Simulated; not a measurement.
# ZnS (F-43m): S_i (4-fold void), q = 0

One charge state (0) of a self-interstitial in ZnS (F-43m), run in a cell of 54 host atoms with 1 S put in.

Method: plane-wave PAW DFT, r2SCAN; relaxation and single points of a defect supercell.

**1. Starting point**

The cell holds 55 atoms: 27 Zn and 28 S. Its edges and angles: a = 11.435 Å, b = 11.435 Å, c = 11.435 Å, α = 60.0°, β = 60.0°, γ = 60.0°. It derives from ZnS (space group F-43m). Nearest the centre at fractional (0.083, 0.750, 0.750): S55 at 0.00 Å, Zn17 at 2.33 Å, Zn13 at 2.33 Å, Zn5 at 2.33 Å, Zn35 at 2.33 Å, S52 at 2.70 Å, S48 at 2.70 Å, S54 at 2.70 Å.

Known beforehand: the electronic dielectric constant, 6.09, and the static one, 9.21, computed on the host (DFPT, PBEsol, on the r2SCAN cell), and a cell off the functional's own equilibrium shifts the ionic part.

The cell's shortest repeat is 11.4 Å.

**2. Geometry, r2SCAN**

Random displacements of about 0.05 Å break the site symmetry at the start, so that the relaxation can reach a distorted minimum if there is one. Forces are taken at one point at (¼, ¼, ¼).

q0.relax/input.yaml

```yaml
crystal:
  lattice:
    - [0.0, 8.08548368, 8.08548368]
    - [8.08548368, 0.0, 8.08548368]
    - [8.08548368, 8.08548368, 0.0]
  atoms:
    - { symbol: Zn, position: [0.0, 0.0, 0.0] }
    - { symbol: S, position: [0.25, 0.25, 0.25] }
    - { symbol: Zn, position: [0.0, 0.0, 0.33333333] }
    - { symbol: S, position: [0.25, 0.25, 0.58333333] }
    - { symbol: Zn, position: [0.0, 0.0, 0.66666667] }
    - { symbol: S, position: [0.25, 0.25, 0.91666667] }
    - { symbol: Zn, position: [0.0, 0.33333333, 0.0] }
    - { symbol: S, position: [0.25, 0.58333333, 0.25] }
    - { symbol: Zn, position: [0.0, 0.33333333, 0.33333333] }
    - { symbol: S, position: [0.25, 0.58333333, 0.58333333] }
    - { symbol: Zn, position: [0.0, 0.33333333, 0.66666667] }
    - { symbol: S, position: [0.25, 0.58333333, 0.91666667] }
    - { symbol: Zn, position: [0.0, 0.66666667, 0.0] }
    - { symbol: S, position: [0.25, 0.91666667, 0.25] }
    - { symbol: Zn, position: [0.0, 0.66666667, 0.33333333] }
    - { symbol: S, position: [0.25, 0.91666667, 0.58333333] }
    - { symbol: Zn, position: [0.0, 0.66666667, 0.66666667] }
    - { symbol: S, position: [0.25, 0.91666667, 0.91666667] }
    - { symbol: Zn, position: [0.33333333, 0.0, 0.0] }
    - { symbol: S, position: [0.58333333, 0.25, 0.25] }
    - { symbol: Zn, position: [0.33333333, 0.0, 0.33333333] }
    - { symbol: S, position: [0.58333333, 0.25, 0.58333333] }
    - { symbol: Zn, position: [0.33333333, 0.0, 0.66666667] }
    - { symbol: S, position: [0.58333333, 0.25, 0.91666667] }
    - { symbol: Zn, position: [0.33333333, 0.33333333, 0.0] }
    - { symbol: S, position: [0.58333333, 0.58333333, 0.25] }
    - { symbol: Zn, position: [0.33333333, 0.33333333, 0.33333333] }
    - { symbol: S, position: [0.58333333, 0.58333333, 0.58333333] }
    - { symbol: Zn, position: [0.33333333, 0.33333333, 0.66666667] }
    - { symbol: S, position: [0.58333333, 0.58333333, 0.91666667] }
    - { symbol: Zn, position: [0.33333333, 0.66666667, 0.0] }
    - { symbol: S, position: [0.58333333, 0.91666667, 0.25] }
    - { symbol: Zn, position: [0.33333333, 0.66666667, 0.33333333] }
    - { symbol: S, position: [0.58333333, 0.91666667, 0.58333333] }
    - { symbol: Zn, position: [0.33333333, 0.66666667, 0.66666667] }
    - { symbol: S, position: [0.58333333, 0.91666667, 0.91666667] }
    - { symbol: Zn, position: [0.66666667, 0.0, 0.0] }
    - { symbol: S, position: [0.91666667, 0.25, 0.25] }
    - { symbol: Zn, position: [0.66666667, 0.0, 0.33333333] }
    - { symbol: S, position: [0.91666667, 0.25, 0.58333333] }
    - { symbol: Zn, position: [0.66666667, 0.0, 0.66666667] }
    - { symbol: S, position: [0.91666667, 0.25, 0.91666667] }
    - { symbol: Zn, position: [0.66666667, 0.33333333, 0.0] }
    - { symbol: S, position: [0.91666667, 0.58333333, 0.25] }
    - { symbol: Zn, position: [0.66666667, 0.33333333, 0.33333333] }
    - { symbol: S, position: [0.91666667, 0.58333333, 0.58333333] }
    - { symbol: Zn, position: [0.66666667, 0.33333333, 0.66666667] }
    - { symbol: S, position: [0.91666667, 0.58333333, 0.91666667] }
    - { symbol: Zn, position: [0.66666667, 0.66666667, 0.0] }
    - { symbol: S, position: [0.91666667, 0.91666667, 0.25] }
    - { symbol: Zn, position: [0.66666667, 0.66666667, 0.33333333] }
    - { symbol: S, position: [0.91666667, 0.91666667, 0.58333333] }
    - { symbol: Zn, position: [0.66666667, 0.66666667, 0.66666667] }
    - { symbol: S, position: [0.91666667, 0.91666667, 0.91666667] }
    - { symbol: S, position: [0.083333, 0.75, 0.75] }
  host:
    repeats: [3, 3, 3]
    atoms:
      - { symbol: Zn, position: [0.0, 0.0, 0.0] }
      - { symbol: S, position: [0.75, 0.75, 0.75] }
basis:
  ecutwfc: 500
  xc_grid: 2
hamiltonian:
  xc: r2scan
  pseudopotentials: { kind: paw, paw: { folder: soft_1 } }
kpoints:
  mp_grid: { grid: [1, 1, 1], shift: [0.25, 0.25, 0.25] }
scf:
  occupations: { method: fixed }
  max_iter: 60
output:
  forces: true
  charged_corrections:
    epsilon: 6.09
    static_epsilon: 9.21
    defect_position: [0.083333, 0.75, 0.75]
relax:
  f_tol: 0.02
  max_steps: 80
  random_displacement: { amplitude: 0.05, seed: 9228 }
checkpoint:
  write: "../q0.relax.run"
  compress: false
  write_wavefunctions: true
  write_every: 100000
```

Started as:

```
> dft run input.yaml --threads 8 --pin off --max-ram 15073MiB --backend cpu --events-out ev --progress --plain --runs-dir out
```

Numbers of over 12 decimals in the logs are rounded to 6 here.

The log of the run:

```text
[... repeated set-up lines and file paths are left out, and long positions are rounded to six places ...]
Engine: dft, aarch64-unknown-linux-gnu
Pseudopotentials: kind: paw
Pseudopotential: Zn, paw, valence charge 12, recommended cutoff 500 eV (meta_gga), soft_1/Zn.paw
Pseudopotential: S, paw, valence charge 6, recommended cutoff 500 eV (meta_gga), soft_1/S.paw
Functional definition: r2SCAN
  parameter k0 = 0.174
  parameter k1 = 0.065
  parameter a1 = 4.9479
  exchange = r2scan_x(k0 = k0, k1 = k1, a1 = a1)
  correlation = r2scan_c
Crystal: 55 atoms, lattice volume = 1057.178 Å³
Basis set: ecut = 500 eV, 26813 PW (Γ), exchange–correlation on 180×180×180 points (8 copies of the dense FFT grid, shifted against one another)
Bands: 301, of which v1, the nominal top of the filled ones, is band 246 counted from 1 (245 counted from 0)
Symmetry: 1 space group operations
k-points: 1
Non-local potential: Zn, projectors of the file, l = 0: 2, l = 1: 2, l = 2: 3, l = 3: 1
Non-local potential: S, projectors of the file, l = 0: 2, l = 1: 2, l = 2: 1
PAW form: soft (Blöchl's): semilocal exchange-correlation on the pseudo side does not see the compensation charge
PAW frozen core: Zn, regenerated for the run's functional (the file was generated under x = pbe(κ = 0.804, μ = 0.219515), c = pbe(β = 0.066725))
PAW frozen core: S, regenerated for the run's functional (the file was generated under x = pbe(κ = 0.804, μ = 0.219515), c = pbe(β = 0.066725))
PAW one-centre angular grid: Zn, 590 points (default); XC on 160 Gauss nodes
PAW one-centre angular grid: S, 302 points (default); XC on 160 Gauss nodes
Initial density: superposition of atomic densities (chi_scale 0.1, normalization cell, long waves kept (reshape's long-wave potential 0.16 eV rms))
Initial wavefunctions: pseudopotential atomic-orbital guess
Functional: x = r2scan, c = r2scan; τ floored in thin density (d = 2e-4 eV/Å³)
SCF iter   1: F=—  HF=-115201.400557 eV  |F-HF|=—  |Δ(HF+E_count)|=         —  Δρ=5.46e-2  dr2=1.88e1  dr2_τ=4.38e-1  ethr=3.10e-3  ⟨swp⟩=5.0  Hψ=1098  notcnv=0  defer=53
preconditioner: auto → Resta (q_TF=auto, 2.402 Å⁻¹)  ε∞=5.5  [insulator: Δε(μ)=0.080 eV  Ē_g=11.923 eV  n_scr=258 (ndim 8)  ℏωp=25.3 eV  f_vac=0.000  ε∞_Penn≈5.5]
SCF iter   2: F=—  HF=-115199.534295 eV  |F-HF|=—  |Δ(HF+E_count)|=    1.87e0  Δρ=2.14e-2  dr2=4.50e0  dr2_τ=9.28e-2  ethr=3.10e-3  ⟨swp⟩=3.0  Hψ=549  notcnv=0  defer=53
SCF iter   3: F=—  HF=-115199.616393 eV  |F-HF|=—  |Δ(HF+E_count)|=   8.21e-2  Δρ=1.62e-2  dr2=2.54e0  dr2_τ=5.99e-2  ethr=9.15e-4  ⟨swp⟩=3.0  Hψ=549  notcnv=0  defer=53
SCF iter   4: F=—  HF=-115199.571135 eV  |F-HF|=—  |Δ(HF+E_count)|=   4.53e-2  Δρ=9.64e-3  dr2=1.19e0  dr2_τ=3.13e-2  ethr=5.16e-4  ⟨swp⟩=3.0  Hψ=471  notcnv=0  defer=53
SCF iter   5: F=—  HF=-115199.572118 eV  |F-HF|=—  |Δ(HF+E_count)|=   9.83e-4  Δρ=8.79e-3  dr2=9.86e-1  dr2_τ=2.15e-2  ethr=2.41e-4  ⟨swp⟩=3.0  Hψ=470  notcnv=0  defer=53
SCF iter   6: F=—  HF=-115199.543752 eV  |F-HF|=—  |Δ(HF+E_count)|=   2.84e-2  Δρ=7.31e-3  dr2=6.40e-1  dr2_τ=4.18e-3  ethr=2.00e-4  ⟨swp⟩=2.0  Hψ=251  notcnv=0  defer=53
SCF iter   7: F=—  HF=-115199.588916 eV  |F-HF|=—  |Δ(HF+E_count)|=   4.52e-2  Δρ=9.50e-3  dr2=1.33e0  dr2_τ=2.34e-2  ethr=1.30e-4  ⟨swp⟩=2.0  Hψ=330  notcnv=0  defer=53
SCF iter   8: F=—  HF=-115199.585623 eV  |F-HF|=—  |Δ(HF+E_count)|=   3.29e-3  Δρ=9.25e-3  dr2=1.17e0  dr2_τ=6.65e-3  ethr=1.30e-4  ⟨swp⟩=2.0  Hψ=251  notcnv=0  defer=53
SCF iter   9: F=—  HF=-115199.540487 eV  |F-HF|=—  |Δ(HF+E_count)|=   4.51e-2  Δρ=7.92e-3  dr2=8.41e-1  dr2_τ=8.07e-3  ethr=1.30e-4  ⟨swp⟩=2.0  Hψ=251  notcnv=0  defer=51
SCF iter  10: F=—  HF=-115199.566716 eV  |F-HF|=—  |Δ(HF+E_count)|=   2.62e-2  Δρ=7.44e-3  dr2=6.94e-1  dr2_τ=1.24e-2  ethr=1.30e-4  ⟨swp⟩=2.0  Hψ=251  notcnv=0  defer=51
SCF iter  11: F=—  HF=-115199.562596 eV  |F-HF|=—  |Δ(HF+E_count)|=   4.12e-3  Δρ=7.25e-3  dr2=6.67e-1  dr2_τ=3.89e-3  ethr=1.30e-4  ⟨swp⟩=2.0  Hψ=251  notcnv=0  defer=51
SCF iter  12: F=—  HF=-115199.537932 eV  |F-HF|=—  |Δ(HF+E_count)|=   2.47e-2  Δρ=6.52e-3  dr2=5.24e-1  dr2_τ=4.50e-3  ethr=1.30e-4  ⟨swp⟩=1.0  Hψ=250  notcnv=0  defer=51
SCF iter  13: F=—  HF=-115199.519897 eV  |F-HF|=—  |Δ(HF+E_count)|=   1.80e-2  Δρ=4.85e-3  dr2=2.94e-1  dr2_τ=4.91e-3  ethr=1.07e-4  ⟨swp⟩=1.0  Hψ=250  notcnv=0  defer=51
SCF iter  14: F=—  HF=-115199.518046 eV  |F-HF|=—  |Δ(HF+E_count)|=   1.85e-3  Δρ=1.93e-3  dr2=5.44e-2  dr2_τ=3.25e-4  ethr=5.98e-5  ⟨swp⟩=2.0  Hψ=251  notcnv=0  defer=51
SCF iter  15: F=—  HF=-115199.524842 eV  |F-HF|=—  |Δ(HF+E_count)|=   6.80e-3  Δρ=6.17e-3  dr2=4.85e-1  dr2_τ=7.66e-3  ethr=1.10e-5  ⟨swp⟩=2.0  Hψ=251  notcnv=0  defer=51  recentre
SCF iter  16: F=—  HF=-115199.518010 eV  |F-HF|=—  |Δ(HF+E_count)|=   6.83e-3  Δρ=2.82e-3  dr2=1.08e-1  dr2_τ=1.42e-3  ethr=1.10e-5  ⟨swp⟩=1.0  Hψ=250  notcnv=0  defer=51
SCF iter  17: F=—  HF=-115199.518420 eV  |F-HF|=—  |Δ(HF+E_count)|=   4.09e-4  Δρ=4.07e-3  dr2=2.18e-1  dr2_τ=3.31e-3  ethr=1.10e-5  ⟨swp⟩=2.0  Hψ=251  notcnv=0  defer=51
SCF iter  18: F=—  HF=-115199.518397 eV  |F-HF|=—  |Δ(HF+E_count)|=   2.27e-5  Δρ=4.67e-3  dr2=2.75e-1  dr2_τ=2.52e-3  ethr=1.10e-5  ⟨swp⟩=2.0  Hψ=251  notcnv=0  defer=51
SCF iter  19: F=—  HF=-115199.520613 eV  |F-HF|=—  |Δ(HF+E_count)|=   2.22e-3  Δρ=6.57e-3  dr2=5.63e-1  dr2_τ=9.42e-3  ethr=1.10e-5  ⟨swp⟩=1.0  Hψ=250  notcnv=0  defer=51
SCF iter  20: F=—  HF=-115199.521960 eV  |F-HF|=—  |Δ(HF+E_count)|=   1.35e-3  Δρ=6.97e-3  dr2=6.32e-1  dr2_τ=4.88e-3  ethr=1.10e-5  ⟨swp⟩=2.0  Hψ=251  notcnv=0  defer=51
SCF iter  21: F=—  HF=-115199.519747 eV  |F-HF|=—  |Δ(HF+E_count)|=   2.21e-3  Δρ=6.01e-3  dr2=4.72e-1  dr2_τ=4.68e-3  ethr=1.10e-5  ⟨swp⟩=2.0  Hψ=251  notcnv=0  defer=51
SCF iter  22: F=—  HF=-115199.518845 eV  |F-HF|=—  |Δ(HF+E_count)|=   9.02e-4  Δρ=5.19e-3  dr2=3.54e-1  dr2_τ=4.23e-3  ethr=1.10e-5  ⟨swp⟩=1.0  Hψ=250  notcnv=0  defer=51
SCF iter  23: F=—  HF=-115199.519094 eV  |F-HF|=—  |Δ(HF+E_count)|=   2.49e-4  Δρ=5.54e-3  dr2=4.03e-1  dr2_τ=5.35e-3  ethr=1.10e-5  ⟨swp⟩=1.0  Hψ=250  notcnv=0  defer=51
SCF iter  24: F=—  HF=-115199.518376 eV  |F-HF|=—  |Δ(HF+E_count)|=   7.18e-4  Δρ=4.53e-3  dr2=2.70e-1  dr2_τ=3.69e-3  ethr=1.10e-5  ⟨swp⟩=1.0  Hψ=250  notcnv=0  defer=51
SCF iter  25: F=—  HF=-115199.517813 eV  |F-HF|=—  |Δ(HF+E_count)|=   5.64e-4  Δρ=3.22e-3  dr2=1.37e-1  dr2_τ=1.90e-3  ethr=1.10e-5  ⟨swp⟩=1.0  Hψ=250  notcnv=0  defer=51
SCF iter  26: F=—  HF=-115199.518557 eV  |F-HF|=—  |Δ(HF+E_count)|=   7.44e-4  Δρ=4.93e-3  dr2=3.19e-1  dr2_τ=4.52e-3  ethr=1.10e-5  ⟨swp⟩=1.0  Hψ=250  notcnv=0  defer=51  recentre
[...]
relax step   9: F+E_penalty+E_count = -115202.94997551 eV  Δ(F+E_penalty+E_count) = -3.839e-1 eV  max|allowed force component| = 6.832e-1 eV/Å  Δτ_max = 0.1916 Å  (6 SCF iters, dr2 threshold 1.00e-4 eV, accepted)
relax step  10: F+E_penalty+E_count = -115203.19656697 eV  Δ(F+E_penalty+E_count) = -2.466e-1 eV  max|allowed force component| = 5.419e-1 eV/Å  Δτ_max = 0.1949 Å  (6 SCF iters, dr2 threshold 1.00e-4 eV, accepted)
relax step  11: F+E_penalty+E_count = -115203.46699902 eV  Δ(F+E_penalty+E_count) = -2.704e-1 eV  max|allowed force component| = 2.871e-1 eV/Å  Δτ_max = 0.2000 Å  (7 SCF iters, dr2 threshold 9.70e-5 eV, accepted)
relax step  12: F+E_penalty+E_count = -115203.68085159 eV  Δ(F+E_penalty+E_count) = -2.139e-1 eV  max|allowed force component| = 1.987e-1 eV/Å  Δτ_max = 0.1967 Å  (7 SCF iters, dr2 threshold 2.31e-5 eV, accepted)
relax step  13: F+E_penalty+E_count = -115203.83153566 eV  Δ(F+E_penalty+E_count) = -1.507e-1 eV  max|allowed force component| = 3.204e-1 eV/Å  Δτ_max = 0.2000 Å  (7 SCF iters, dr2 threshold 1.11e-5 eV, accepted)
relax step  14: F+E_penalty+E_count = -115203.96761173 eV  Δ(F+E_penalty+E_count) = -1.361e-1 eV  max|allowed force component| = 2.791e-1 eV/Å  Δτ_max = 0.1949 Å  (6 SCF iters, dr2 threshold 4.92e-5 eV, accepted)
relax step  15: F+E_penalty+E_count = -115204.06838551 eV  Δ(F+E_penalty+E_count) = -1.008e-1 eV  max|allowed force component| = 3.373e-1 eV/Å  Δτ_max = 0.1909 Å  (6 SCF iters, dr2 threshold 5.91e-5 eV, accepted)
relax step  16: F+E_penalty+E_count = -115204.07134099 eV  Δ(F+E_penalty+E_count) = -2.955e-3 eV  max|allowed force component| = 6.902e-1 eV/Å  Δτ_max = 0.2000 Å  (7 SCF iters, dr2 threshold 8.63e-5 eV, accepted)
relax step  17: F+E_penalty+E_count = -115204.11032039 eV  Δ(F+E_penalty+E_count) = -3.898e-2 eV  max|allowed force component| = 9.986e-2 eV/Å  Δτ_max = 0.0621 Å  (6 SCF iters, dr2 threshold 1.00e-4 eV, accepted)
relax step  18: F+E_penalty+E_count = -115204.11195265 eV  Δ(F+E_penalty+E_count) = -1.632e-3 eV  max|allowed force component| = 5.253e-2 eV/Å  Δτ_max = 0.0190 Å  (6 SCF iters, dr2 threshold 6.23e-7 eV, accepted)
relax step  19: F+E_penalty+E_count = -115204.11324788 eV  Δ(F+E_penalty+E_count) = -1.295e-3 eV  max|allowed force component| = 2.953e-2 eV/Å  Δτ_max = 0.0117 Å  (7 SCF iters, accepted)
SCF iter   1: F=—  HF=-115204.112038 eV  |F-HF|=—  |Δ(HF+E_count)|=         —  Δρ=2.26e-4  dr2=3.53e-4  dr2_τ=1.02e-3  ethr=5.15e-7  ⟨swp⟩=5.0  Hψ=928  notcnv=0  defer=53
SCF iter   2: F=—  HF=-115204.112832 eV  |F-HF|=—  |Δ(HF+E_count)|=   7.94e-4  Δρ=1.27e-4  dr2=9.13e-5  dr2_τ=3.44e-6  ethr=7.17e-8  ⟨swp⟩=2.0  Hψ=574  notcnv=0  defer=53
SCF iter   3: F=—  HF=-115204.113491 eV  |F-HF|=—  |Δ(HF+E_count)|=   6.59e-4  Δρ=3.50e-5  dr2=9.88e-6  dr2_τ=4.61e-7  ethr=1.86e-8  ⟨swp⟩=2.0  Hψ=499  notcnv=0  defer=48
SCF iter   4: F=—  HF=-115204.113493 eV  |F-HF|=—  |Δ(HF+E_count)|=   2.43e-6  Δρ=2.26e-5  dr2=3.22e-6  dr2_τ=4.77e-8  ethr=2.01e-9  ⟨swp⟩=2.0  Hψ=499  notcnv=0  defer=50
SCF iter   5: F=—  HF=-115204.113492 eV  |F-HF|=—  |Δ(HF+E_count)|=   1.27e-6  Δρ=5.53e-6  dr2=4.46e-7  dr2_τ=9.05e-9  ethr=6.55e-10  ⟨swp⟩=2.0  Hψ=472  notcnv=0  defer=50
SCF iter   6: F=-115204.113492 eV  HF=-115204.113492 eV  |F-HF|=4.98e-9  |Δ(HF+E_count)|=   9.02e-8  Δρ=1.61e-6  dr2=3.73e-8  dr2_τ=1.16e-9  ethr=2.03e-11  ⟨swp⟩=5.0  Hψ=1262  notcnv=0
SCF 20 converged in 6 iterations: F = -115204.113492 eV  dr2 = 3.73e-8
relax step  20: F+E_penalty+E_count = -115204.11349192 eV  Δ(F+E_penalty+E_count) = -2.440e-4 eV  max|allowed force component| = 1.638e-2 eV/Å  Δτ_max = 0.0069 Å  (6 SCF iters, accepted)
NSCF: frozen V_eff on 1 k-points
the band table was solved once a step of the walk had ended and its energy, with any forces and stress, was formed, with the checks that follow a solve (1321 applications of the Hamiltonian). They found nothing against the state; [...]
iter 1 solved again at ethr=7.60e-12 eV; its pass at ethr=3.10e-3 eV (dr2=3.74e-8 eV) is discarded
SCF iter   1: F=—  HF=-115204.113492 eV  |F-HF|=—  |Δ(HF+E_count)|=         —  Δρ=1.61e-6  dr2=3.73e-8  dr2_τ=1.16e-9  ethr=7.60e-12  ⟨swp⟩=1.0  Hψ=839  notcnv=0
SCF iter   2: F=-115204.113492 eV  HF=-115204.113492 eV  |F-HF|=2.92e-9  |Δ(HF+E_count)|=   7.31e-9  Δρ=1.06e-6  dr2=1.84e-8  dr2_τ=2.20e-10  ethr=7.59e-12  ⟨swp⟩=4.0  Hψ=799  notcnv=0
SCF 21 converged in 2 iterations: F = -115204.113492 eV  dr2 = 1.84e-8
NSCF: frozen V_eff on 1 k-points
the band table was solved once a step of the walk had ended and its energy, with any forces and stress, was formed, with the checks that follow a solve (918 applications of the Hamiltonian). They found nothing against the state; [...]
SCF converged after 2 iterations
Free energy (F): -115204.113492 eV
Harris-Foulkes:  -115204.113492 eV  (|F-HF|=2.92e-9)
Internal energy: -115204.113492 eV  (E = F + TS)
E sigma→0 (E₀):  -115204.113492 eV
Fermi energy:    6.194859 eV
--- Per-component energies (eV) ---
  E_band       = 46.643632
  E_kinetic    = 6929.937902
  E_local      = -61227.980500  (includes V_loc(G=0)·N_el)
  E_nonlocal   = 23277.545198
  E_hartree    = 23418.347520
  E_xc         = -4248.108040
  E_vxc        = -3892.265054  (∫ρ·V_xc dr)
  E_paw        = -69019.309768  (= ΣΔE_a)
  E_vpaw       = -12065.824716  (= ΣTr[D̂ρ^β])
  E_aug_tail   = 0.001903  (compensation charges beyond the density's cutoff)
  E_vtau       = 188.533756  (kinetic-family band-sum trace: ∫τ·v_τ [+ j·A + Jᵃ·Aᵃ] dr)
  E_ewald      = -34326.543584
  E_core_change = -8.004123  (= ΣΔE_core)
  E_smearing   = -0.000000  (= −TS)
  E_closure    = -0.000000  (closes the sum)
  Σ components = -115204.113492   (vs F -115204.113492, Δ=0.00e0)
--- Forces (eV/Å), atoms counted from 1 ---
  atom   1  Zn     0.00344491     0.00276392     0.00419709
  atom   2  S      0.00128607     0.00244464     0.00126166
  [... 2 atoms left out ...]
  atom   5  Zn    -0.00181487    -0.00498352    -0.00416495
  [... 4 atoms left out ...]
  atom  10  S      0.00253440    -0.00137253     0.00116544
  [... 2 atoms left out ...]
  atom  13  Zn     0.00199211     0.00028609    -0.01040707
  [... 2 atoms left out ...]
  atom  16  S     -0.00277391     0.00326832     0.00222124
  atom  17  Zn    -0.00085283    -0.00071206    -0.00085239
  [... 17 atoms left out ...]
  atom  35  Zn    -0.00389763     0.00232267    -0.00224520
  [... 12 atoms left out ...]
  atom  48  S     -0.00007454    -0.00045631     0.00208735
  [... 3 atoms left out ...]
  atom  52  S      0.00240689     0.00529604    -0.00076993
  [... 1 atom left out ...]
  atom  54  S      0.01570844     0.01242531    -0.01562253
  atom  55  S     -0.01433889    -0.01639988     0.00885369
  max |Σ_I F_I| component: 4.73e-4 eV/Å
--- Band table (eV) ---
  k-point 0: bands = ["-9.0938", "-7.8691", "-7.5160", "-7.3754", [... 293 left out ...] "12.9960", "13.0431", "13.0879", "13.1030"]
--- Relaxed structure (20 steps of the walk, 20 accepted, 0 SCFs on fresh bases) ---
  F+E_penalty+E_count = -115204.11349192 eV   max|allowed force component| = 1.638e-2 eV/Å
  atoms:
    - { symbol: Zn, position: [-0.004729, 0.004823, 0.017887] }
    - { symbol: S, position: [0.252757, 0.246912, 0.246782] }
    [... 2 atoms left out ...]
    - { symbol: Zn, position: [0.009923, 0.010680, 0.626213] }
    [... 4 atoms left out ...]
    - { symbol: S, position: [0.253244, 0.580210, 0.579984] }
    [... 2 atoms left out ...]
    - { symbol: Zn, position: [0.024784, 0.641247, -0.012667] }
    [... 2 atoms left out ...]
    - { symbol: S, position: [0.262512, 0.910167, 0.572259] }
    - { symbol: Zn, position: [0.003438, 0.663605, 0.661192] }
    [... 17 atoms left out ...]
    - { symbol: Zn, position: [0.342833, 0.659585, 0.659943] }
    [... 12 atoms left out ...]
    - { symbol: S, position: [0.919016, 0.579329, 0.911267] }
    [... 3 atoms left out ...]
    - { symbol: S, position: [0.913924, 0.913717, 0.578730] }
    [... 1 atom left out ...]
    - { symbol: S, position: [0.848635, 0.913134, 1.021331] }
    - { symbol: S, position: [0.027536, 0.876548, 0.844322] }
```

The job ended after 6.8 min (8 threads of Arm Neoverse V2, shared host; peak memory 3 GiB; 42 min of CPU time).

Relaxation path:

| step | energy less that of the first step (eV) | largest force component (eV/Å) |
| --- | --- | --- |
| 1 | 0.0000 | 2.6572 |
| 2 | -1.4324 | 1.1509 |
| 3 | -2.1990 | 0.5092 |
| 4 | -2.3542 | 0.7391 |
| 5 | -2.4682 | 0.2680 |
| 6 | -2.5966 | 1.2173 |
| 7 | -2.8242 | 1.2833 |
| 8 | -3.0480 | 1.1886 |
| 9 | -3.4320 | 0.6832 |
| 10 | -3.6786 | 0.5419 |
| 11 | -3.9490 | 0.2871 |
| 12 | -4.1628 | 0.1987 |
| 13 | -4.3135 | 0.3204 |
| 14 | -4.4496 | 0.2791 |
| 15 | -4.5504 | 0.3373 |
| 16 | -4.5533 | 0.6902 |
| 17 | -4.5923 | 0.0999 |
| 18 | -4.5939 | 0.0525 |
| 19 | -4.5952 | 0.0295 |
| 20 | -4.5955 | 0.0164 |

The atoms that moved most (Å, from the sites as typed, ahead of the random displacement, the mean shift of all atoms taken out):

| atom | dx | dy | dz | length |
| --- | --- | --- | --- | --- |
| S55 | 1.790 | 0.310 | 0.573 | 1.905 |
| S54 | 0.822 | 0.295 | -0.577 | 1.047 |
| Zn5 | -0.236 | -0.249 | 0.168 | 0.382 |
| Zn37 | 0.134 | -0.263 | -0.174 | 0.342 |
| Zn13 | -0.304 | 0.096 | -0.004 | 0.318 |
| S12 | -0.180 | 0.124 | 0.045 | 0.223 |
| Zn1 | 0.188 | 0.105 | 0.002 | 0.215 |
| S50 | 0.085 | 0.133 | -0.035 | 0.162 |

The largest force component ends at 0.0164 eV/Å, within the tolerance of 0.02 eV/Å. The energy fell by 4.60 eV, counted from the randomly displaced start.

Neighbours of S55 at the end:

| atom | distance (Å) |
| --- | --- |
| S54 | 2.075 |
| Zn5 | 2.232 |
| Zn13 | 2.355 |
| Zn1 | 2.804 |
| S16 | 2.919 |
| S12 | 3.233 |
| S18 | 3.292 |
| Zn35 | 3.505 |

Among the atoms that came to bonding distance: S54–S55 2.08 Å (from 2.70).

[end of part 1 of 2]

[Logs are printed without paths, hosts, clocks, repeated set-up lines and the standing remarks that a program may print on its own settings, such as how far it seeks lower states.]

[Hosts, paths, dates, database ids (printed as entryN), source tags and the programs' standing remarks are cut or masked in the printed files.]

[A defect's name tells the site on which it was built; relaxed atoms can leave that site.]

[For some hosts the program warned that the k-mesh of the response run may be too coarse for force constants and the static dielectric constant; such warnings are not shown here.]
